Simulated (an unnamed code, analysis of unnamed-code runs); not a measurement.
## The vacancy V_F in ScOF (P2_1/c) at charge 0

How does the lattice of ScOF (P2_1/c) respond to V_F at charge 0, and which states lie at the filling edge? The model is a cell of 144 host atoms with 1 F taken out.

Method: plane-wave PAW DFT, PBEsol; relaxation and single points of a defect supercell, in the unnamed code.

## (1) Set-up

The cell holds 143 atoms: 48 Sc, 48 O and 47 F. Its edges and angles: a = 11.511 Å, b = 14.536 Å, c = 10.427 Å, α = 82.9°, β = 98.9°, γ = 108.7°. It derives from ScOF (space group P2_1/c). Nearest the centre at fractional (0.423, 0.452, 0.330): Sc8 at 2.12 Å, Sc10 at 2.19 Å, Sc73 at 2.26 Å, O87 at 2.54 Å, F103 at 2.56 Å, F34 at 2.72 Å, F70 at 2.72 Å, F27 at 2.76 Å.

Screening for the image-charge correction: ε∞ = principal values (3.32, 3.97, 4.06), ε0 = principal values (9.11, 14.46, 15.47), from a response run on this crystal (DFPT, PBEsol) at that run's own cell.

The cell's shortest repeat is 10.4 Å.

The run is spin-polarised, with the moment locked to 1 μB.

## (2) Relaxation, PBEsol

Each atom starts 0.08 Å or so off its site in a random direction. Forces are taken at the zone centre alone. The electron count is odd, so at least one spin is unpaired; this run locks the moment at 1 μB.

Input file q0_M1.relax_smeared/input.yaml:

```yaml
crystal:
  lattice:
    - [10.30752579, 5.12448978, -0.01116174]
    - [-5.15376289, 5.12448978, 0.00558087]
    - [-0.8992495, 0.0, 5.13529377]
  atoms:
    - { symbol: Sc, position: [0.0545831, 0.41743748, 0.28803466] }
    - { symbol: Sc, position: [0.38791643, 0.08410415, 0.28803466] }
    - { symbol: Sc, position: [0.72124977, 0.75077082, 0.28803466] }
    - { symbol: Sc, position: [0.09343062, 0.87858996, 0.21196534] }
    - { symbol: Sc, position: [0.42676395, 0.54525663, 0.21196534] }
    - { symbol: Sc, position: [0.76009729, 0.2119233, 0.21196534] }
    - { symbol: Sc, position: [0.27875023, 0.24922918, 0.71196534] }
    - { symbol: Sc, position: [0.61208357, 0.91589585, 0.71196534] }
    - { symbol: Sc, position: [0.9454169, 0.58256252, 0.71196534] }
    - { symbol: Sc, position: [0.23990271, 0.7880767, 0.78803466] }
    - { symbol: Sc, position: [0.57323605, 0.45474337, 0.78803466] }
    - { symbol: Sc, position: [0.90656938, 0.12141004, 0.78803466] }
    - { symbol: O, position: [0.09663584, 0.6495708, 0.01194354] }
    - { symbol: O, position: [0.42996917, 0.31623747, 0.01194354] }
    - { symbol: O, position: [0.76330251, 0.98290413, 0.01194354] }
    - { symbol: O, position: [0.23416859, 0.01203805, 0.48805646] }
    - { symbol: O, position: [0.56750192, 0.67870472, 0.48805646] }
    - { symbol: O, position: [0.90083525, 0.34537139, 0.48805646] }
    - { symbol: O, position: [0.23669749, 0.01709587, 0.98805646] }
    - { symbol: O, position: [0.57003083, 0.68376253, 0.98805646] }
    - { symbol: O, position: [0.90336416, 0.3504292, 0.98805646] }
    - { symbol: O, position: [0.09916475, 0.65462861, 0.51194354] }
    - { symbol: O, position: [0.43249808, 0.32129528, 0.51194354] }
    - { symbol: O, position: [0.76583141, 0.98796195, 0.51194354] }
    - { symbol: F, position: [0.08999851, 0.23726366, 0.65905992] }
    - { symbol: F, position: [0.42333184, 0.90393033, 0.65905992] }
    - { symbol: F, position: [0.75666518, 0.570597, 0.65905992] }
    - { symbol: F, position: [0.29484294, 0.53241923, 0.84094008] }
    - { symbol: F, position: [0.62817627, 0.1990859, 0.84094008] }
    - { symbol: F, position: [0.9615096, 0.86575257, 0.84094008] }
    - { symbol: F, position: [0.24333482, 0.429403, 0.34094008] }
    - { symbol: F, position: [0.57666816, 0.09606967, 0.34094008] }
    - { symbol: F, position: [0.91000149, 0.76273634, 0.34094008] }
    - { symbol: F, position: [0.0384904, 0.13424743, 0.15905992] }
    - { symbol: F, position: [0.37182373, 0.8009141, 0.15905992] }
    - { symbol: F, position: [0.70515706, 0.46758077, 0.15905992] }
  supercell: [1, 2, 2]
  defects: [{ vacancy: 25 }]
basis:
  ecutwfc: 420
  xc_grid: 2
hamiltonian:
  xc: pbesol
kpoints:
  mp_grid: { grid: [1, 1, 1] }
magnetization:
  spin_polarized: true
  initial_magnetization: 1
  spin_locking: { lock_magnetization: hard }
scf:
  occupations: { method: fermi_dirac, width: 0.01 }
  max_iter: 80
output:
  forces: true
  charged_corrections:
    epsilon: [[3.33, 0.0, -0.09], [0.0, 4.06, 0.0], [-0.09, 0.0, 3.96]]
    static_epsilon: [[9.23, 0.0, -0.78], [0.0, 15.47, 0.0], [-0.78, 0.0, 14.34]]
relax:
  f_tol: 0.01
  max_steps: 80
  random_displacement: { amplitude: 0.08, seed: 7 }
checkpoint:
  write: "../q0_M1.relax_smeared.run"
  compress: false
  write_wavefunctions: true
  write_every: 100000
```

Started as:

```bash
dft run input.yaml --threads 4 --pin off --max-ram 15073MiB --backend cpu --events-out ev --progress --plain --runs-dir out
```

Numbers of over 12 decimals in the logs are rounded to 6 here.

Output:

```text
[... repeated set-up lines and file paths are left out, and long positions are rounded to six places ...]
Engine: dft, aarch64-unknown-linux-gnu
Pseudopotentials: kind: paw
Pseudopotential: Sc, paw, valence charge 11, recommended cutoff 420 eV (normal), Sc.paw
Pseudopotential: O, paw, valence charge 6, recommended cutoff 420 eV (normal), O.paw
Pseudopotential: F, paw, valence charge 7, recommended cutoff 420 eV (normal), F.paw
Functional definition: PBEsol
  exchange = pbesol_x
  correlation = pbesol_c
Crystal: 143 atoms, lattice volume = 1627.194 Å³
Basis set: ecut = 420 eV, 31801 PW (Γ), exchange–correlation on 160×200×144 points (8 copies of the dense FFT grid, shifted against one another)
Bands: 716, of which v1, the nominal top of the filled ones, is band 573 counted from 1 (572 counted from 0)
Symmetry: 1 space group operations
k-points: 1
Non-local potential: Sc, projectors of the file, l = 0: 3, l = 1: 2, l = 2: 3, l = 3: 1
Non-local potential: O, projectors of the file, l = 0: 2, l = 1: 2, l = 2: 1
Non-local potential: F, projectors of the file, l = 0: 2, l = 1: 2, l = 2: 1
PAW form: soft (Blöchl's): semilocal exchange-correlation on the pseudo side does not see the compensation charge
PAW frozen core: Sc, regenerated for the run's functional, and the local potential with it (the file was generated under x = pbe(κ = 0.804, μ = 0.219515), c = pbe(β = 0.066725))
PAW frozen core: O, regenerated for the run's functional, and the local potential with it (the file was generated under x = pbe(κ = 0.804, μ = 0.219515), c = pbe(β = 0.066725))
PAW frozen core: F, regenerated for the run's functional, and the local potential with it (the file was generated under x = pbe(κ = 0.804, μ = 0.219515), c = pbe(β = 0.066725))
PAW one-centre angular grid: Sc, 590 points (default); XC on 64 Gauss nodes
PAW one-centre angular grid: O, 110 points (default); XC on 64 Gauss nodes
PAW one-centre angular grid: F, 110 points (default); XC on 64 Gauss nodes
Initial density: superposition of atomic densities (chi_scale 0.1, normalization cell, long waves kept (reshape's long-wave potential 0.49 eV rms))
Starting moments: Σ|m| = 1 μB on 143 of 143 sites
Initial wavefunctions: pseudopotential atomic-orbital guess
Functional: x = pbesol(κ = 0.804, μ = 0.123457), c = pbesol(β = 0.046)
SCF iter   1: F=—  HF=-166458.212436 eV  |F-HF|=—  |Δ(HF+E_count)|=         —  Δρ=1.83e-1 (↑1.83e-1 ↓1.83e-1)  dr2=3.63e3  dr2_m=2.06e-2  M=1.000 μB ∫|m|=1.015 μB  β_m=0.30  ethr=3.10e-3  ⟨swp⟩=6.0  Hψ=4708  notcnv=0  defer=196
preconditioner: auto → Kerker (q_TF=auto, 2.573 Å⁻¹)  [metal: Δε(μ)=0.017 eV  Ē_g=9.980 eV  σ=0.010 eV  W_gap=0.39  n_scr=466 (ndim 8)  ℏωp=25.4 eV  f_vac=0.000  D(μ)=61.90/eV (n_scr^D=488)]
spin=Collinear: Kerker preconditioning applied to the charge; magnetization (m = ρ↑ − ρ↓) channel mixes plain (no charge-response kernel on spin).
SCF iter   2: F=—  HF=-166228.026715 eV  |F-HF|=—  |Δ(HF+E_count)|=    2.30e2  Δρ=4.36e-2 (↑4.32e-2 ↓4.36e-2)  dr2=1.81e2  dr2_m=3.80e-2  M=1.000 μB ∫|m|=1.040 μB  β_m=0.29  ethr=3.10e-3  ⟨swp⟩=4.0  Hψ=3681  notcnv=0  defer=242
SCF iter   3: F=—  HF=-166200.871476 eV  |F-HF|=—  |Δ(HF+E_count)|=    2.72e1  Δρ=2.65e-2 (↑2.59e-2 ↓2.65e-2)  dr2=8.56e1  dr2_m=3.77e-2  M=1.000 μB ∫|m|=1.045 μB  β_m=0.54  ethr=3.10e-3  ⟨swp⟩=2.5  Hψ=2731  notcnv=0  defer=256
SCF iter   4: F=—  HF=-166182.492557 eV  |F-HF|=—  |Δ(HF+E_count)|=    1.84e1  Δρ=1.44e-2 (↑1.43e-2 ↓1.44e-2)  dr2=3.60e1  dr2_m=1.12e-2  M=1.000 μB ∫|m|=1.064 μB  β_m=0.54  ethr=3.10e-3  ⟨swp⟩=3.5  Hψ=2784  notcnv=0  defer=265
SCF iter   5: F=—  HF=-166172.995226 eV  |F-HF|=—  |Δ(HF+E_count)|=    9.50e0  Δρ=7.36e-3 (↑7.36e-3 ↓6.92e-3)  dr2=8.01e0  dr2_m=2.21e-2  M=1.000 μB ∫|m|=1.184 μB  β_m=0.67  ethr=3.10e-3  ⟨swp⟩=3.5  Hψ=2275  notcnv=0  defer=274
SCF iter   6: F=—  HF=-166171.510930 eV  |F-HF|=—  |Δ(HF+E_count)|=    1.48e0  Δρ=5.19e-3 (↑5.04e-3 ↓5.19e-3)  dr2=3.27e0  dr2_m=3.32e-3  M=1.000 μB ∫|m|=1.079 μB  β_m=0.73  ethr=7.00e-4  ⟨swp⟩=4.0  Hψ=1671  notcnv=0  defer=275
SCF iter   7: F=—  HF=-166171.009491 eV  |F-HF|=—  |Δ(HF+E_count)|=   5.01e-1  Δρ=3.32e-3 (↑3.22e-3 ↓3.32e-3)  dr2=1.46e0  dr2_m=3.84e-4  M=1.000 μB ∫|m|=1.062 μB  β_m=0.77  ethr=2.85e-4  ⟨swp⟩=4.5  Hψ=1305  notcnv=0  defer=275
SCF iter   8: F=—  HF=-166170.786382 eV  |F-HF|=—  |Δ(HF+E_count)|=   2.23e-1  Δρ=2.17e-3 (↑2.10e-3 ↓2.17e-3)  dr2=6.13e-1  dr2_m=1.17e-4  M=1.000 μB ∫|m|=1.047 μB  β_m=0.76  ethr=1.27e-4  ⟨swp⟩=3.5  Hψ=1672  notcnv=0  defer=274
SCF iter   9: F=—  HF=-166170.663094 eV  |F-HF|=—  |Δ(HF+E_count)|=   1.23e-1  Δρ=1.12e-3 (↑1.10e-3 ↓1.12e-3)  dr2=1.66e-1  dr2_m=1.73e-5  M=1.000 μB ∫|m|=1.043 μB  β_m=0.70  ethr=5.36e-5  ⟨swp⟩=6.0  Hψ=1692  notcnv=0  defer=274
SCF iter  10: F=—  HF=-166170.613093 eV  |F-HF|=—  |Δ(HF+E_count)|=   5.00e-2  Δρ=2.63e-4 (↑2.63e-4 ↓2.59e-4)  dr2=4.61e-3  dr2_m=3.05e-5  M=1.000 μB ∫|m|=1.036 μB  β_m=0.74  ethr=1.45e-5  ⟨swp⟩=6.5  Hψ=2363  notcnv=0  defer=276
SCF iter  11: F=—  HF=-166170.613757 eV  |F-HF|=—  |Δ(HF+E_count)|=   6.64e-4  Δρ=1.16e-4 (↑1.16e-4 ↓1.12e-4)  dr2=8.16e-4  dr2_m=9.54e-6  M=1.000 μB ∫|m|=1.034 μB  β_m=0.74  ethr=4.02e-7  ⟨swp⟩=6.0  Hψ=2186  notcnv=0  defer=270
SCF iter  12: F=—  HF=-166170.613532 eV  |F-HF|=—  |Δ(HF+E_count)|=   2.25e-4  Δρ=4.96e-5 (↑4.96e-5 ↓4.76e-5)  dr2=1.40e-4  dr2_m=9.08e-7  M=1.000 μB ∫|m|=1.035 μB  β_m=0.75  ethr=7.13e-8  ⟨swp⟩=2.5  Hψ=2204  notcnv=0  defer=270
SCF iter  13: F=—  HF=-166170.613584 eV  |F-HF|=—  |Δ(HF+E_count)|=   5.22e-5  Δρ=2.48e-5 (↑2.43e-5 ↓2.48e-5)  dr2=3.52e-5  dr2_m=1.14e-7  M=1.000 μB ∫|m|=1.035 μB  β_m=0.75  ethr=1.23e-8  ⟨swp⟩=2.5  Hψ=2220  notcnv=0  defer=270
SCF iter  14: F=—  HF=-166170.613598 eV  |F-HF|=—  |Δ(HF+E_count)|=   1.39e-5  Δρ=1.06e-5 (↑1.03e-5 ↓1.06e-5)  dr2=7.60e-6  dr2_m=2.82e-8  M=1.000 μB ∫|m|=1.035 μB  β_m=0.72  ethr=3.07e-9  ⟨swp⟩=2.5  Hψ=1860  notcnv=0  defer=270
SCF iter  15: F=-166170.613600 eV  HF=-166170.613600 eV  |F-HF|=1.43e-7  |Δ(HF+E_count)|=   1.37e-6  Δρ=3.65e-6 (↑3.56e-6 ↓3.65e-6)  dr2=8.47e-7  dr2_m=1.31e-8  M=1.000 μB ∫|m|=1.035 μB  ethr=2.18e-10  ⟨swp⟩=3.5  Hψ=3257  notcnv=0
SCF 1 converged in 15 iterations: F = -166170.613600 eV  dr2 = 8.47e-7
  greatest PAW one-centre occupation: 0.998 electrons in one spin orbital (limit 2), on the Sc atom at site 71 (counted from 0), in its partial waves of l = 0
relax step   1: F+E_penalty+E_count = -166170.61359993 eV  Δ(F+E_penalty+E_count) = +0.000e0 eV  max|allowed force component| = 2.428e0 eV/Å  Δτ_max = 0.0000 Å  (15 SCF iters, dr2 threshold 2.50e-6 eV, accepted)
[... the SCF cycles and remarks between the steps are left out from here to the last step ...]
relax step   2: F+E_penalty+E_count = -166175.32751455 eV  Δ(F+E_penalty+E_count) = -4.714e0 eV  max|allowed force component| = 8.470e-1 eV/Å  Δτ_max = 0.1350 Å  (7 SCF iters, dr2 threshold 1.00e-4 eV, accepted)
relax step   3: F+E_penalty+E_count = -166176.61666027 eV  Δ(F+E_penalty+E_count) = -1.289e0 eV  max|allowed force component| = 1.097e-1 eV/Å  Δτ_max = 0.0980 Å  (7 SCF iters, dr2 threshold 4.48e-5 eV, accepted)
relax step   4: F+E_penalty+E_count = -166176.62782103 eV  Δ(F+E_penalty+E_count) = -1.116e-2 eV  max|allowed force component| = 2.924e-2 eV/Å  Δτ_max = 0.0325 Å  (7 SCF iters, dr2 threshold 7.52e-7 eV, accepted)
SCF iter   1: F=—  HF=-166176.629085 eV  |F-HF|=—  |Δ(HF+E_count)|=         —  Δρ=1.64e-4 (↑1.64e-4 ↓1.60e-4)  dr2=9.38e-4  dr2_m=2.60e-6  M=1.000 μB ∫|m|=1.032 μB  β_m=0.30  ethr=7.82e-7  ⟨swp⟩=4.5  Hψ=3105  notcnv=0  defer=264
SCF iter   2: F=—  HF=-166176.628895 eV  |F-HF|=—  |Δ(HF+E_count)|=   1.90e-4  Δρ=1.09e-4 (↑1.09e-4 ↓1.06e-4)  dr2=4.15e-4  dr2_m=1.23e-6  M=1.000 μB ∫|m|=1.032 μB  β_m=0.58  ethr=8.19e-8  ⟨swp⟩=1.0  Hψ=1648  notcnv=0  defer=264
SCF iter   3: F=—  HF=-166176.628742 eV  |F-HF|=—  |Δ(HF+E_count)|=   1.53e-4  Δρ=1.79e-5 (↑1.79e-5 ↓1.79e-5)  dr2=1.34e-5  dr2_m=2.84e-8  M=1.000 μB ∫|m|=1.032 μB  β_m=0.59  ethr=3.63e-8  ⟨swp⟩=2.0  Hψ=1945  notcnv=0  defer=264
SCF iter   4: F=—  HF=-166176.628317 eV  |F-HF|=—  |Δ(HF+E_count)|=   4.25e-4  Δρ=7.61e-6 (↑7.61e-6 ↓7.58e-6)  dr2=2.35e-6  dr2_m=4.39e-9  M=1.000 μB ∫|m|=1.032 μB  β_m=0.67  ethr=1.17e-9  ⟨swp⟩=2.5  Hψ=1836  notcnv=0  defer=264
SCF iter   5: F=—  HF=-166176.628317 eV  |F-HF|=—  |Δ(HF+E_count)|=   1.67e-8  Δρ=2.13e-6 (↑2.13e-6 ↓2.10e-6)  dr2=2.81e-7  dr2_m=7.14e-10  M=1.000 μB ∫|m|=1.032 μB  β_m=0.72  ethr=2.06e-10  ⟨swp⟩=2.0  Hψ=1829  notcnv=0  defer=264
SCF iter   6: F=-166176.628317 eV  HF=-166176.628317 eV  |F-HF|=6.52e-9  |Δ(HF+E_count)|=   2.26e-8  Δρ=8.50e-7 (↑8.45e-7 ↓8.50e-7)  dr2=4.26e-8  dr2_m=5.33e-11  M=1.000 μB ∫|m|=1.032 μB  ethr=8.73e-12  ⟨swp⟩=4.5  Hψ=3391  notcnv=0
SCF 5 converged in 6 iterations: F = -166176.628317 eV  dr2 = 4.26e-8
relax step   5: F+E_penalty+E_count = -166176.62831681 eV  Δ(F+E_penalty+E_count) = -4.958e-4 eV  max|allowed force component| = 7.402e-3 eV/Å  Δτ_max = 0.0061 Å  (6 SCF iters, accepted)
NSCF: frozen V_eff on 1 k-points
the band table was solved once a step of the walk had ended and its energy, with any forces and stress, was formed, with the checks that follow a solve (5351 applications of the Hamiltonian). They found nothing against the state; [...]
SCF converged after 6 iterations
Stability checked in part: among states of this total moment the steps that led to this state did not find it unstable. No probe was made; neither looks for a lower state of another moment (fixed_total_moment; see scf.lower_state_search)
Magnetization: 1.0000 μB (573.0000 up, 572.0000 down)
Absolute magnetization: 1.0339 μB (∫|ρ↑−ρ↓|, with the PAW one-centre terms)
Spin contamination: 0.0012 ħ² per cell (⟨S²⟩ above its minimum at these occupations)
Per-site moments (μB) at R_I (Å): [(3.65380924575818e-5, 0.850429), (3.303269393201166e-6, 0.849711), (0.000855923, 0.849833), [... 140 left out ...]
Free energy (F): -166176.628317 eV
Harris-Foulkes:  -166176.628317 eV  (|F-HF|=6.52e-9)
Internal energy: -166176.628317 eV  (E = F + TS)
E sigma→0 (E₀):  -166176.628317 eV
Fermi energy:    11.406019 (↑ 11.425447, ↓ 9.629640) eV
--- Per-component energies (eV) ---
  E_band       = -8500.856785
  E_kinetic    = 30800.291454
  E_local      = -78634.230061  (includes V_loc(G=0)·N_el)
  E_nonlocal   = 9589.820089
  E_hartree    = 27799.098000
  E_xc         = -12274.899871
  E_vxc        = -15587.944778  (∫ρ·V_xc dr)
  E_paw        = -61089.628653  (= ΣΔE_a)
  E_vpaw       = -10267.204676  (= ΣTr[D̂ρ^β])
  E_aug_tail   = 0.215530  (compensation charges beyond the density's cutoff)
  E_ewald      = -82377.176630
  E_core_change = 9.881825  (= ΣΔE_core)
  E_smearing   = -0.000000  (= −TS)
  E_closure    = -0.000000  (closes the sum)
  Σ components = -166176.628317   (vs F -166176.628317, Δ=0.00e0)
--- Forces (eV/Å), atoms counted from 1 ---
  atom   1  Sc    -0.00196692     0.00123339     0.00164649
  atom   2  Sc     0.00344090    -0.00050410     0.00212648
  [... 5 atoms left out ...]
  atom   8  Sc    -0.00740291     0.00043505    -0.00136067
  [... 1 atom left out ...]
  atom  10  Sc    -0.00001266     0.00628167    -0.00146076
  [... 9 atoms left out ...]
  atom  20  O      0.00190215    -0.00176560     0.00164527
  [... 6 atoms left out ...]
  atom  27  F      0.00190838    -0.00141307    -0.00047411
  [... 6 atoms left out ...]
  atom  34  F      0.00041805    -0.00235107    -0.00235074
  [... 35 atoms left out ...]
  atom  70  F      0.00100209    -0.00142804     0.00252374
  [... 2 atoms left out ...]
  atom  73  Sc     0.00006259     0.00049194     0.00535471
  [... 13 atoms left out ...]
  atom  87  O     -0.00486394    -0.00317864    -0.00281471
  [... 12 atoms left out ...]
  atom 100  F      0.00209887     0.00030927     0.00090531
  [... 2 atoms left out ...]
  atom 103  F      0.00203040     0.00093493    -0.00049970
  [... 40 atoms left out ...]
  max |Σ_I F_I| component: 8.69e-5 eV/Å
--- Band table (eV) ---
  k-point 0 ↑: bands = ["-39.5694", "-39.5641", "-39.5570", "-39.5550", [... 708 left out ...] "14.0060", "14.0231", "14.0423", "14.0706"]
  k-point 0 ↓: bands = ["-39.5684", "-39.5613", "-39.5564", "-39.5540", [... 708 left out ...] "14.0222", "14.0331", "14.0454", "14.0795"]
--- Relaxed structure (5 steps of the walk, 5 accepted, 0 SCFs on fresh bases) ---
  F+E_penalty+E_count = -166176.62831681 eV   max|allowed force component| = 7.402e-3 eV/Å
  atoms:
    - { symbol: Sc, position: [0.054370, 0.208587, 0.144680] }
    - { symbol: Sc, position: [0.388025, 0.042224, 0.144090] }
    [... 5 atoms left out ...]
    - { symbol: Sc, position: [0.613745, 0.458596, 0.355883] }
    [... 1 atom left out ...]
    - { symbol: Sc, position: [0.237927, 0.392830, 0.395852] }
    [... 9 atoms left out ...]
    - { symbol: O, position: [0.569315, 0.342634, 0.493755] }
    [... 6 atoms left out ...]
    - { symbol: F, position: [0.296596, 0.267495, 0.418610] }
    [... 6 atoms left out ...]
    - { symbol: F, position: [0.372003, 0.400737, 0.081265] }
    [... 35 atoms left out ...]
    - { symbol: F, position: [0.373166, 0.401365, 0.577275] }
    [... 2 atoms left out ...]
    - { symbol: Sc, position: [0.389753, 0.542890, 0.141944] }
    [... 13 atoms left out ...]
    - { symbol: O, position: [0.240500, 0.502757, 0.246268] }
    [... 12 atoms left out ...]
    - { symbol: F, position: [0.626262, 0.598298, 0.421529] }
    [... 2 atoms left out ...]
    - { symbol: F, position: [0.576162, 0.546394, 0.173753] }
    [... 40 atoms left out ...]
```

Run time: 7.7 min. Hardware: 4 threads of Arm Neoverse V1, shared host; peak memory 6.5 GiB; 30 min of CPU time.

Relaxation path:

```csv
step,energy less that of the first step (eV),largest force component (eV/Å)
1,0.0000,2.4276
2,-4.7139,0.8470
3,-6.0031,0.1097
4,-6.0142,0.0292
5,-6.0147,0.0074
```

The atoms that moved most (Å, from the sites as typed, ahead of the random displacement, the mean shift of all atoms taken out):

```csv
atom,dx,dy,dz,length
O87,0.094,-0.002,0.021,0.096
F103,0.004,-0.021,0.032,0.038
Sc10,-0.013,-0.024,0.017,0.032
Sc73,0.013,0.017,-0.023,0.031
F27,0.007,0.021,-0.021,0.031
F70,0.007,0.015,-0.025,0.030
Sc78,0.028,-0.002,-0.001,0.028
F100,-0.010,-0.024,0.009,0.027
```

The largest force component ends at 0.0074 eV/Å, within the tolerance of 0.01 eV/Å. The energy fell by 6.01 eV, counted from the randomly displaced start.

Neighbours of the ideal centre at the end:

```csv
atom,distance (Å)
Sc8,2.138
Sc10,2.215
Sc73,2.276
O87,2.450
F103,2.531
F70,2.696
F34,2.706
F27,2.734
F100,2.742
```

(Continued in part 2 of 2.)

[Logs are printed without paths, hosts, clocks, repeated set-up lines and the standing remarks that a program may print on its own settings, such as how far it seeks lower states.]

[Hosts, paths, dates, database ids (printed as entryN), source tags and the programs' standing remarks are cut or masked in the printed files.]

[A defect's name tells the site on which it was built; relaxed atoms can leave that site.]

[For some hosts the program warned that the k-mesh of the response run may be too coarse for force constants and the static dielectric constant; such warnings are not shown here.]
